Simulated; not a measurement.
# GaN (F-43m): P_Ga, q = +1, part 2 of 2

Aim: the structure, spin and electronic states of P_Ga in GaN (F-43m) with charge +1. The model is a cell of 54 host atoms with 1 Ga taken out and 1 P put in.

Plane-wave PAW DFT, r2SCAN; relaxation and single points of a defect supercell at fixed charge in a uniform background.

So far: Set-up; Relaxation, r2SCAN.

### 3. Levels and charges at this geometry

Level of this step: plane-wave PAW DFT, r2SCAN; single point of a charged defect supercell on the structure relaxed with r2SCAN; PAW set soft_1.

This run also reports how far each state near the gap is spread, and the spin density at the nuclei.

qp1_M1.point/input.yaml

```yaml
crystal:
  checkpoint: "../qp1_M1.relax.run"
  host: checkpoint
total_charge: 1
basis:
  ecutwfc: 500
  xc_grid: 2
hamiltonian:
  xc: r2scan
  pseudopotentials: { kind: paw, paw: { folder: soft_1 } }
kpoints:
  mp_grid: { grid: [2, 2, 2], shift: [0.5, 0.5, 0.5] }
magnetization:
  spin_polarized: true
  initial_magnetization: 1
  spin_locking: { lock_magnetization: hard }
scf:
  occupations: { method: fixed }
  max_iter: 100
output:
  forces: true
  eigenvalues: true
  charged_corrections:
    epsilon: 6.0
    static_epsilon: 10.56
    defect_position: [0.333333, 0.666667, 0.666667]
  eigenstates: { localisation: true }
  populations: true
  efg: {}
checkpoint:
  read: "../qp1_M1.relax.run"
  write: "../qp1_M1.point.run"
  compress: false
  write_wavefunctions: false
  write_every: 100000
```

The run is started by

```
dft run input.yaml --threads 4 --pin off --max-ram 15073MiB --backend cpu --events-out ev --progress --plain --runs-dir out
```

Numbers of over 12 decimals in the logs are rounded to 6 here.

The log of the run:

```text
[...]
Warning: at least one further symmetry operation maps every atom of the structure, as the run holds it, onto an atom to within 3.28e-5 (fractional), and is not used: no operation is sought that the atoms, as the run holds them, miss by more than 2.00e-5, [...]
[...]
crystal.checkpoint: the structure is that of <dir>, a `relax` run, at its step 8: its result, under r2scan at a charge of 1 e; 54 atoms read, 0 with a starting moment; crystal.structure_sha256 for this input is
[...]
Crystal: 54 atoms, lattice volume = 614.353 Å³
Basis set: ecut = 500 eV, 15593 PW (Γ), exchange–correlation on 144×144×144 points (8 copies of the dense FFT grid, shifted against one another)
Bands: 293, of which v1, the nominal top of the filled ones, is band 239 counted from 1 (238 counted from 0)
Symmetry: 1 space group operations
[...]
k-points: 4 of 8 (time reversal used)
[...]
Stability of the state it starts from, as read at its close in the collinear treatment: not read, because the mixer in use, unlike msr1, does not test its closes by its own steps (another_mixer); its run was given moments
Starting moments: Σ|m| = 1 μB on 54 of 54 sites; this step starts from the density that it was given
[...]
SCF iter   1: F=—  HF=-109739.574977 eV  |F-HF|=—  |Δ(HF+E_count)|=         —  Δρ=4.42e-7 (↑4.35e-7 ↓4.42e-7)  dr2=3.74e-9  dr2_τ=2.52e-11  dr2_m=1.50e-12  M=1.000 μB ∫|m|=1.088 μB  β_m=1.20  ethr=3.49e-12  ⟨swp⟩=3.0  Hψ=5752  notcnv=0
[...]
SCF iter   2: F=-109739.574977 eV  HF=-109739.574977 eV  |F-HF|=4.67e-9  |Δ(HF+E_count)|=   4.76e-9  Δρ=3.44e-7 (↑3.44e-7 ↓3.42e-7)  dr2=2.26e-9  dr2_τ=1.37e-11  dr2_m=1.80e-13  M=1.000 μB ∫|m|=1.088 μB  ethr=1.00e-12  ⟨swp⟩=2.0  Hψ=4284  notcnv=0
SCF 1 converged in 2 iterations: F = -109739.574977 eV  dr2 = 2.26e-9
[...]
this state was not tested for a lower state beside it, because the mixer in use, unlike msr1, does not test its closes by its own steps (another_mixer; see scf.mixing.algorithm and scf.lower_state_search)
SCF converged after 2 iterations
Magnetization: 1.0000 μB (239.0000 up, 238.0000 down)
Absolute magnetization: 1.0506 μB (∫|ρ↑−ρ↓|, with the PAW one-centre terms)
[...]
Per-site moments (μB) at R_I (Å): [(0.000770128, 0.800481), (0.012664, 0.799677), (0.000780938, 0.800591), [... 51 left out ...]
Free energy (F): -109739.574977 eV
[...]
Internal energy: -109739.574977 eV  (E = F + TS)
E sigma→0 (E₀):  -109739.574977 eV
Fermi energy:    12.505039 (↑ 12.935419, ↓ 9.295735) eV
[...]
--- Forces (eV/Å), atoms counted from 1 ---
  atom   1  Ga    -0.00286645    -0.00013721    -0.00039038
  atom   2  N     -0.00073625    -0.00029652     0.00008249
  [... 2 atoms left out ...]
  atom   5  Ga    -0.00507510     0.00384136    -0.00162268
  [... 7 atoms left out ...]
  atom  13  Ga    -0.00522430    -0.00229464     0.00448237
  [... 3 atoms left out ...]
  atom  17  Ga     0.00214610     0.00130269     0.00152783
  atom  18  N      0.00553856    -0.00030690     0.00046612
  [... 2 atoms left out ...]
  atom  21  Ga    -0.00139093     0.00353280    -0.00410988
  [... 1 atom left out ...]
  atom  23  Ga    -0.00443855    -0.00009413    -0.00374330
  [... 6 atoms left out ...]
  atom  30  N     -0.00485692     0.00543799    -0.00161651
  [... 3 atoms left out ...]
  atom  34  N     -0.00552117    -0.00430434     0.00295235
  atom  35  P     -0.00096273    -0.00280988    -0.00216794
  atom  36  N      0.01218670     0.00970693     0.00582231
  [... 18 atoms left out ...]
  max |Σ_I F_I| component: 4.46e-3 eV/Å
--- PAW observables at the nuclei: V_zz in 10²¹ V/m², potentials from the cell's mean, atoms counted from 1 ---
  [... 8 lines on atoms farther from the defect left out ...]
  atom   5  Ga V_zz =    +6.906412   η = 0.3546   by run symmetry: allowed
            electrostatic potential = -4134.934913 V   contact ρ = 191346.708608 e/Å³   contact ρ_s (e/Å³): all electrons +1.356975, valence +1.335504
  [... 14 lines on atoms farther from the defect left out ...]
  atom  13  Ga V_zz =    +6.911966   η = 0.3546   by run symmetry: allowed
[...]
atom  17  Ga V_zz =    +6.964900   η = 0.3634   by run symmetry: allowed
[...]
atom  18  N  V_zz =    +3.934643   η = 0.0144   by run symmetry: allowed
[...]
atom  21  Ga V_zz =    +6.904114   η = 0.3553   by run symmetry: allowed
[...]
atom  23  Ga V_zz =    +6.906082   η = 0.3681   by run symmetry: allowed
[...]
atom  30  N  V_zz =    +3.933351   η = 0.0141   by run symmetry: allowed
[...]
atom  34  N  V_zz =    +3.932927   η = 0.0133   by run symmetry: allowed
[...]
atom  35  P  V_zz =    +0.222379   η = 0.0328   by run symmetry: allowed
[...]
atom  36  N  V_zz =    +4.031168   η = 0.0006   by run symmetry: allowed
[...]
--- Charged-cell corrections in eV (Makov–Payne, q = +1.000 e, ε = 6.000 of the electrons, 10.560 with the ions) ---
[...]
E_corr1          = +0.407697  (monopole, q²α_M/2εL)
  F Makov-Payne    = n/a  (the rows are of the electrons' constant alone; dft place-levels tells what screens the charge)
[...]
--- Band table (eV; the first three rows and the last of 8) ---
[...]
[... further k-points left out ...]
--- Löwdin populations: 54 sites ---
  site symbol       q [e]    m [muB]
     0     Ga     12.1553     0.0066
     1      N      5.8004     0.0148
  [... 2 atoms left out ...]
     4     Ga     12.1692     0.0251
  [... 7 atoms left out ...]
    12     Ga     12.1692     0.0250
  [... 3 atoms left out ...]
    16     Ga     12.1700     0.0263
    17      N      5.7954     0.0325
  [... 2 atoms left out ...]
    20     Ga     12.1692     0.0250
  [... 1 atom left out ...]
    22     Ga     12.1685     0.0239
  [... 6 atoms left out ...]
    29      N      5.7954     0.0326
  [... 3 atoms left out ...]
    33      N      5.7954     0.0326
    34      P      3.3011     0.0311
    35      N      5.7946     0.0322
  [... 18 atoms left out ...]
  spilling = 0.002044 (of n_electrons = 477.000000)
```

It took 2 min on 4 threads of Arm Neoverse V1, shared host; peak memory 4.7 GiB.

States next to the filling edge at the first k-point, on the run's own zero (eigenstates.tsv). The participation number counts the atoms that a state is spread over, of 54; bands count from 0.

| spin | band | energy (eV) | occupation | participation | largest share on | share |
| --- | --- | --- | --- | --- | --- | --- |
| down | 232 | 8.642 | 1.00 | 24.7 | N38 | 0.10 |
| down | 233 | 8.659 | 1.00 | 30.1 | N2 | 0.05 |
| down | 234 | 8.830 | 1.00 | 32.1 | N38 | 0.06 |
| down | 235 | 8.830 | 1.00 | 32.1 | N38 | 0.06 |
| down | 236 | 9.296 | 1.00 | 28.4 | N44 | 0.07 |
| down | 237 | 9.296 | 1.00 | 28.4 | N40 | 0.06 |
| down | 238 | 12.075 | 0.00 | 50.8 | N18 | 0.03 |
| down | 239 | 13.464 | 0.00 | 36.2 | P35 | 0.07 |
| down | 240 | 13.651 | 0.00 | 32.0 | P35 | 0.08 |
| down | 241 | 13.651 | 0.00 | 32.0 | P35 | 0.08 |
| down | 242 | 13.990 | 0.00 | 49.1 | P35 | 0.04 |
| up | 233 | 8.626 | 1.00 | 29.8 | N2 | 0.05 |
| up | 234 | 8.796 | 1.00 | 32.0 | N38 | 0.06 |
| up | 235 | 8.796 | 1.00 | 32.0 | N38 | 0.06 |
| up | 236 | 9.262 | 1.00 | 28.3 | N44 | 0.07 |
| up | 237 | 9.262 | 1.00 | 28.3 | N2 | 0.07 |
| up | 238 | 11.982 | 1.00 | 50.0 | N18 | 0.03 |
| up | 239 | 13.356 | 0.00 | 36.0 | P35 | 0.07 |
| up | 240 | 13.544 | 0.00 | 31.0 | P35 | 0.08 |
| up | 241 | 13.544 | 0.00 | 31.0 | P35 | 0.08 |
| up | 242 | 13.936 | 0.00 | 48.2 | P35 | 0.04 |
| up | 243 | 14.155 | 0.00 | 41.5 | N36 | 0.05 |

Löwdin populations of the atoms near the centre, and their excess over far atoms of the same element, which can also hold differences between inequivalent host sites (the log counts sites from 0):

| atom | distance from the centre (Å) | electrons | excess |
| --- | --- | --- | --- |
| P35 | 0.01 | 3.301 | - |
| N18 | 1.70 | 5.795 | 0.001 |
| N34 | 1.70 | 5.795 | 0.001 |
| N36 | 1.70 | 5.795 | 0.000 |
| N30 | 1.70 | 5.795 | 0.001 |
| Ga5 | 3.18 | 12.169 | 0.012 |
| Ga13 | 3.18 | 12.169 | 0.012 |
| Ga17 | 3.18 | 12.170 | 0.013 |

The atoms' spheres hold 0.55 of the 1 μB, none over 0.03 μB.

Contact couplings A = (2/3) μ0 ge μB gN μN ρs / (2S h), for each element's most abundant magnetic isotope:

| atom | isotope | distance from the centre (Å) | contact spin density (e/Å³) | A (MHz) |
| --- | --- | --- | --- | --- |
| P35 | 31P | 0.01 | 1.45 | 388.7 |
| Ga31 | 69Ga | 3.19 | 1.40 | 223.7 |
| Ga23 | 69Ga | 3.18 | 1.40 | 223.6 |
| Ga53 | 69Ga | 3.19 | 1.40 | 223.4 |
| Ga47 | 69Ga | 3.19 | 1.36 | 216.4 |
| Ga25 | 69Ga | 3.19 | 1.36 | 216.4 |
| Ga5 | 69Ga | 3.18 | 1.36 | 216.3 |
| Ga21 | 69Ga | 3.18 | 1.36 | 216.3 |
| Ga51 | 69Ga | 3.19 | 1.36 | 216.3 |
| Ga13 | 69Ga | 3.18 | 1.36 | 216.2 |

From the caveats of place-levels on the r2SCAN run of this state at a 2×2×2 shifted mesh, each cut to its opening words:

- charge +1 (1 μB): it parts from the run at its places by a charge that spreads by about 2.4 Å along one vector (1.3 Å or more is wide), by its potential at epsilon 6, taken for [...]
- charge +1 (1 μB): a band-filling correction moves a carrier to the host's band edge, which changes its energy by -0.580 eV
- charge +1 (1 μB): its alignment with the host at atomic sites is doubtful: the mean over the far sites moves by -0.2023 eV from their farther parts to their nearer, more than [...]
- charge +1 (1 μB): flagged: stability check not made

### 4. Summary of results

```
charge                                                                 : +1
total moment                                                           : 1.00 μB, locked in the input
energy gained in the first finished relaxation of this state as set up : 2.82 eV, from the randomly displaced start
largest displacement from the ideal sites                              : 0.25 Å
neighbours of P35                                                      : N 1.70, N 1.70, N 1.70, N 1.70, Ga 3.19, Ga 3.19, Ga 3.19, Ga 3.19, Ga 3.19, Ga 3.19, Ga 3.19, Ga 3.19, Ga 3.19, Ga 3.19 Å
move of P35 off its site                                               : 0.00 Å
states at the filling edge                                             : highest filled above lowest empty
```

At charge +1 the cell relaxes by 2.82 eV from its start (a figure that depends in part on that start) in its first finished relaxation; after the last one (r2SCAN) atoms stand up to 0.25 Å from the ideal sites. place-levels (r2SCAN) holds charge +1 at 1 μB, and puts (+2/+1) at 2.20 eV (with band filling) (no change of the lowest state) and (+1/0) at 2.17 eV (with band filling) (no change of the lowest state) above the valence top, with a gap of 2.17 eV. The energy fell by 2.822 eV from the randomly displaced start; against the sites as typed, N30 ends farthest off, by 0.25 Å, once the mean shift is taken out. Against a neutral run at the same places, place-levels reads the difference in charge as wide (2.39 Å where it is widest against the cell, wide from 1.35 Å); the carrier so read can be that of either run. Under r2SCAN at a 2×2×2 shifted mesh, the highest filled level lies above the lowest empty one, over k-points or spin channels, which fixed occupations don't describe. Under r2SCAN at a 2×2×2 shifted mesh, the place-levels run that reads this state adds a band-filling term of -0.58 eV, which it does where it finds carriers beyond a band edge of the host. Under r2SCAN the spin or a carrier reads as spread out; as far as it is, those hyperfine couplings shrink as the cell grows and aren't those of a centre alone. Limits: r2SCAN makes the gap too small and tends to spread out bound carriers.

[Logs are printed without paths, hosts, clocks, repeated set-up lines and the standing remarks that a program may print on its own settings, such as how far it seeks lower states.]

[Hosts, paths, dates, database ids (printed as entryN), source tags and the programs' standing remarks are cut or masked in the printed files.]

[A defect's name tells the site on which it was built; relaxed atoms can leave that site.]

[For some hosts the program warned that the k-mesh of the response run may be too coarse for force constants and the static dielectric constant; such warnings are not shown here.]
